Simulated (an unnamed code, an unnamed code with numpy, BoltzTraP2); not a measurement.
# Calculated records

```xyz
4
Lattice="4.329 0.000 0.000 -2.164 3.749 0.000 0.000 0.000 5.092" Properties=species:S:1:pos:R:3 pbc="T T T" subject="BaAlGeH: polar coupling, polarons and model mobilities" method="DFT PBEsol, scalar-relativistic, plane waves, PAW" program="unnamed code and the unnamed code with numpy post-processing" settings_of_one_run="cutoff 420 eV, 9×9×6 k-mesh, fixed occupations" cost="3 runs, 84 s in all on 2 threads of AMD EPYC 9R45, shared host (the runs of this entry)" notes="In doubt: the program warns that the response may not be converged on this k-mesh (unnamed code), which bears on the force constants and all frequencies. The continuum model cannot tell whether a carrier traps itself on a few atoms, as holes do in many halides and oxides. Two models stand side by side: the polaron model dresses the carrier and counts polar modes alone, while the relaxation-time model keeps the bare mass and adds acoustic and impurity scattering, so their mobilities need not agree. Hellwarth’s formula also reads low where kT is well under the phonon energy, by about 3kT/2ħω. These are closed-form models on parabolic, isotropic bands, good for trends. They leave out intervalley, optical deformation and piezoelectric scattering, so where polar coupling is weak the mobilities can be several times too high, for holes up to ten times. Semilocal functionals usually give gaps that are too small, and light masses that are too light along with them. Spin–orbit coupling is left out, which can shift and split bands of the heavier elements." electron_polaron="α = 0.124, binding 9.61 meV, Hellwarth mobility (polar modes) 1820 cm²/Vs at 300 K" hole_polaron="α = 0.255, binding 19.8 meV, Hellwarth mobility (polar modes) 296 cm²/Vs at 300 K" electron_mobility_model_300_k_1e17_cm_minus3="2180 cm²/Vs" hole_mobility_model_300_k_1e17_cm_minus3="323 cm²/Vs" electron_hydrogenic_level="8.16 meV, effective-mass donor or acceptor, conductivity mass and static constant" electron_bohr_radius="43.3 Å" hole_hydrogenic_level="23.8 meV, effective-mass donor or acceptor, conductivity mass and static constant" hole_bohr_radius="14.8 Å" froehlich_estimate_of_the_gap_shift="-29.2 meV, zero-point, weak-coupling estimate" wannier_exciton_binding="10.7, 6.08 meV, with eps_inf and with eps_static"
Ba    0.000    0.000   -0.012
Al    2.164    1.250    2.733
Ge    0.000    2.499    2.300
H     2.164    1.250    4.475
```

[Launcher and loader lines and one remark on files are left out of these logs.]

[Logs are printed without paths, hosts, clocks, repeated set-up lines and the standing remarks that a program may print on its own settings, such as how far it seeks lower states.]

[Hosts, paths, dates, database ids (printed as entryN), source tags and the programs' standing remarks are cut or masked in the printed files.]
